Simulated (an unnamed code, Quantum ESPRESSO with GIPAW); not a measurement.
## YSF: from the crystal structure to its NMR spectrum

The task is to compute the NMR parameters of YSF site by site.

Program: Quantum ESPRESSO with GIPAW 8.0dev (patched build). Level of theory: DFT, PBEsol, plane-wave PAW (pslibrary 1.0.0 recipes), scalar-relativistic, GIPAW; a patched development version of the program. Results are calculated unless marked as measured.

This is a report of a sequence of runs, with most program output left out.

### 1. Set-up

The structure is tetragonal, space group P4/nmm (No. 129). The conventional cell has a = 3.773 Å, b = 3.773 Å, c = 6.827 Å, α = 90.00°, β = 90.00°, γ = 90.00°. Nearest to Y lie 4 F at 2.44 Å and 5 S at 2.81 to 2.84 Å. Nearest to S lie 5 Y at 2.81 to 2.84 Å. Nearest to F lie 4 Y at 2.44 Å. Farther neighbours and most contacts between anions are not listed.

The cell is a computed entry of the Materials Project; it need not be the form that is stable at ambient conditions.

This structure had its atoms relaxed beforehand (DFT, PBEsol, plane-wave PAW (pslibrary 1.0.0 recipes), Quantum ESPRESSO with GIPAW), starting from the database entry, since shieldings follow bond lengths closely.

### 2. Self-consistent run

The shielding is a linear response of the occupied states, which this run provides. It is converged far beyond what an energy needs, since the response uses the wavefunctions themselves. No empty states are asked for: the response is solved without them. The mesh has a spacing of 0.19 Å⁻¹ at most. The PAW files were made with ld1.x from the pslibrary 1.0.0 recipes, with GIPAW reconstruction switched on (the recipe of F slightly mended, as the packaged one fails to give a sound file).

The input, scf.in:

```
&control
  calculation = 'scf'
  prefix = 'x'
  outdir = './tmp/'
  pseudo_dir = './'
/
&system
  ibrav = 0
  nat = 6
  ntyp = 3
  ecutwfc = 55
  ecutrho = 330
  nbnd = 24
/
&electrons
  conv_thr = 1.0d-10
  mixing_beta = 0.7
  electron_maxstep = 100
/
ATOMIC_SPECIES
  Y 88.906 Y.pbesol-spn-kjpaw_psl.1.0.0-gipaw.UPF
  S 32.060 S.pbesol-n-kjpaw_psl.1.0.0-gipaw.UPF
  F 18.998 F.pbesol-n-kjpaw_psl.1.0.0-gipaw.UPF
CELL_PARAMETERS angstrom
  3.77298504 0.00000000 0.00000000
  0.00000000 3.77298504 0.00000000
  0.00000000 0.00000000 6.82666712
ATOMIC_POSITIONS crystal
  Y 0.50000000 0.00000000 0.77278627
  Y 0.00000000 0.50000000 0.22721373
  S 0.50000000 0.00000000 0.35647018
  S 0.00000000 0.50000000 0.64352982
  F 0.50000000 0.50000000 0.00000000
  F 0.00000000 0.00000000 0.00000000
K_POINTS automatic
  9 9 5 0 0 0
```

Launch:

```bash
$ mpirun -np 4 pw.x -nk 4 -in scf.in > scf.out
```

It converged in 14 cycles to an estimated accuracy of 8e-11 Ry, on 45 irreducible k-points.

### 3. GIPAW: job nmr

A uniform field breaks periodicity, so gipaw.x applies it as a wave of small q and takes the limit. It solves for the first-order states, builds the induced current and gets the field at each nucleus by Biot–Savart; the PAW spheres add what the smooth waves miss near the nuclei. pawproj makes the reconstruction use the PAW data sets' own projectors.

The input, nmr.in:

```
&inputgipaw
  job = 'nmr'
  prefix = 'x'
  tmp_dir = './tmp/'
  restart_mode = 'from_scratch'
  verbosity = 'low'
  q_gipaw = 0.01
  spline_ps = .true.
  conv_threshold = 1.0d-11
  use_nmr_macroscopic_shape = .false.
  pawproj(1) = .true.
  pawproj(2) = .true.
  pawproj(3) = .true.
/
```

Launch:

```bash
$ mpirun -np 4 gipaw.x -in nmr.in > nmr.out
```

The f-sum rule is met to 0.0083 of 50.8 (0.02 %). Converged shieldings require that this miss be small, but a small miss does not prove them.

From the symmetric part of each tensor, with principal values σ11 ≤ σ22 ≤ σ33: σ_iso is their mean, the span is σ33 − σ11 and the skew 3(σ_iso − σ22)/span. (gipaw.x prints an anisotropy in another convention.)

```tsv
site	atom no.	atoms in cell	σ_iso (ppm)	span (ppm)	skew
Y	1	2	2299.7	265.5	-1.00
S	3	2	294.6	292.7	-1.00
F	5	2	211.9	61.2	1.00
```

The macroscopic shape term is switched off. For a spherical sample the valence susceptibility of this run would add about 7 ppm to every site, a rough estimate, since the susceptibility converges slowly and lacks part of the PAW terms. Differences within the crystal don't depend on it, but shieldings of different compounds can't be compared to better than a few ppm without it.

An axis of order three or more runs through Y, S and F, so two principal values coincide and the skew is ±1. In this run the largest span is that of S (site symmetry 4mm), with principal values 99.4, 392.2 and 392.2 ppm.

How the isotropic values are made up (ppm). The core part is that of the free atom's core; bare is the current of the smooth valence states; the last two are what the PAW spheres add to the diamagnetic and the paramagnetic current:

```tsv
site	core	bare	reconstruction, dia	reconstruction, para
Y	3553.1	38.8	-28.1	-1264.1
S	978.8	8.4	-5.3	-687.4
F	305.8	74.2	43.1	-211.2
```

### 4. Quadrupolar couplings

33S has a quadrupole moment, which couples to the field gradient and broadens the lines. The gradient is a property of the ground-state density and needs no response; it is taken from a second code that counts the whole PAW charge. C_Q = eQV_zz/h, with Q = -0.0694 barn for 33S.

This step: DFT, PBEsol, plane-wave PAW, default files (PAW set soft_2), scalar-relativistic, field gradients (unnamed code), on the same atoms.

The input, input.yaml:

```yaml
crystal:
  lattice:
    - [3.77298504, 0.0, 0.0]
    - [0.0, 3.77298504, 0.0]
    - [0.0, 0.0, 6.82666712]
  atoms:
    - { symbol: "Y", position: [0.5, 0.0, 0.7727862652] }
    - { symbol: "Y", position: [0.0, 0.5, 0.2272137348] }
    - { symbol: S, position: [0.5, 0.0, 0.3564701772] }
    - { symbol: S, position: [0.0, 0.5, 0.6435298228] }
    - { symbol: F, position: [0.5, 0.5, 0.0] }
    - { symbol: F, position: [0.0, 0.0, 0.0] }
kpoints:
  mp_grid: { grid: [9, 9, 5] }
scf:
  occupations: { method: fixed }
hamiltonian:
  xc: pbesol
  pseudopotentials: { kind: paw, frozen_core: stored }
output:
  forces: false
  stress: false
  efg: { quadrupole_moments_barn: { S: -0.0694 } }
  write_density: true
  write_potential: true
  elf: true
  volumetric_format: npy
```

Launch:

```bash
$ dft run input.yaml --threads 4 --pin off --max-ram 8192MiB --backend cpu --events-out ev --progress --plain --runs-dir out
```

Elapsed: 4.1 s, on 4 threads; peak memory 0.44 GiB.

Among nuclei of half-integer spin the second-order effect is largest for 33S on S (spin 3/2, C_Q 4.58 MHz): at 9.4 T it moves the centre of gravity of the MAS line by -553 ppm from δ_iso, and by a quarter of that at twice the field, by δ_Q = −(3/40)(C_Q/ν0)²(1 + η²/3)[I(I+1) − 3/4]/[I²(2I−1)²] × 10⁶ ppm with ν0 = 30.8 MHz.

### 5. NMR parameters by site

A shielding is counted from the bare nucleus and a shift from a reference compound, with the opposite sign. A fitted line does better than one reference, as its slope takes up part of the functional's error.

Reference lines, from the same functional and files: 19F: δ = (90.6 − σ) / 1.258, zero at CFCl3, fitted to 14 measured values, from BaF2, BaLiF3, CdF2, InF3, K3YF6, KF, LiF, MgF2 and NaF and others, with a scatter of 7.1 ppm r.m.s. (CaF2, LaF3 and ScF3 fall off this line, as semilocal functionals put their cations' empty d or f shells too low, and are left out), on σ without the shape term. Kinds of site that fitted badly were split off after the misses were seen, so the scatter is that of the points kept.

Covalently bonded atoms count as neighbours within 1.18 times the sum of their radii. Otherwise a cation's neighbours lie within 1.2 times its shortest bond (1.3 for large cations, each anion's radius taken off where they differ), and an anion's are the cations that count it.

```tsv
site	atom no.	atoms in cell	surroundings	bonds (Å)	δ_iso (ppm)	C_Q (MHz)	η_Q
Y	1	2	YF4S5	2.44 to 2.84	-	-	-
S	3	2	bound to Y5	2.81 to 2.84	-	4.58	0.00
F	5	2	bound to Y4	2.442	-96.5	-	-
```

Simulated spectrum, 19F MAS at 100 kHz, 7.05 T (282.5 MHz), lines broadened by 2 ppm; rigid lattice, with dipolar and J couplings left out: a single narrow line at -96.5 ppm.

Simulated spectrum: 89Y MAS at 12.5 kHz, 14.1 T (29.5 MHz), lines broadened by 1.5 ppm; the axis counts ppm from the isotropic position of Y, as −Δσ; rigid lattice, with dipolar and J couplings left out. Lines over 1.5 % of the strongest (ppm: area): 0.0: 1.00.

### 6. Other settings and structures

Each row names what was changed: the structure as given shows what the relaxation did; another mesh tests the sampling of the zone.

Changes of σ_iso (ppm) against the run above (PBEsol, cutoffs 55 and 330 Ry, mesh 9×9×5).

```tsv
run	f-sum miss	Y	S	F
structure as given	0.0081	+1.9	+1.7	-0.9
mesh 6×6×4 (coarse on purpose)	0.029	+0.6	+12.0	-0.4
```

The largest move is +12.0 ppm, on S, from mesh 6×6×4.

### 7. Outcome

* 19F shift: -96.5 ppm
* 89Y shielding without shape term: 2299.7 ppm
* 33S shielding without shape term: 294.6 ppm
* 33S size of C_Q: 4.58 MHz

What this shows: 19F has one site (bound to Y4), with isotropic shift -96.5 ppm. A finer mesh and a higher cutoff were not carried through on these files. The run with mesh 6×6×4 is off by 0.41 ppm on F, and by 12.1 ppm at most. The scalar-relativistic files are used with non-relativistic response operators, which weighs most on the heavy atoms' own shieldings. This build of gipaw.x prints that it is not audited and that its numbers are no references by themselves. It also reports spline_ps as false although the input sets it; why was not traced. The field gradients use PAW files made for PBE. Without spin-orbit coupling, gradients at and beside the heavy atoms are unsure. 1 further run of this session failed or came with warnings and is not shown (1 cut off at the time limit).

[Logs are printed without paths, hosts, clocks, repeated set-up lines and the standing remarks that a program may print on its own settings, such as how far it seeks lower states.]

[Hosts, paths, dates, database ids (printed as entryN), source tags and the programs' standing remarks are cut or masked in the printed files.]

[Where no reference line passes its bar on scatter, no shift is given, so a measured shift of this compound may stand uncompared.]
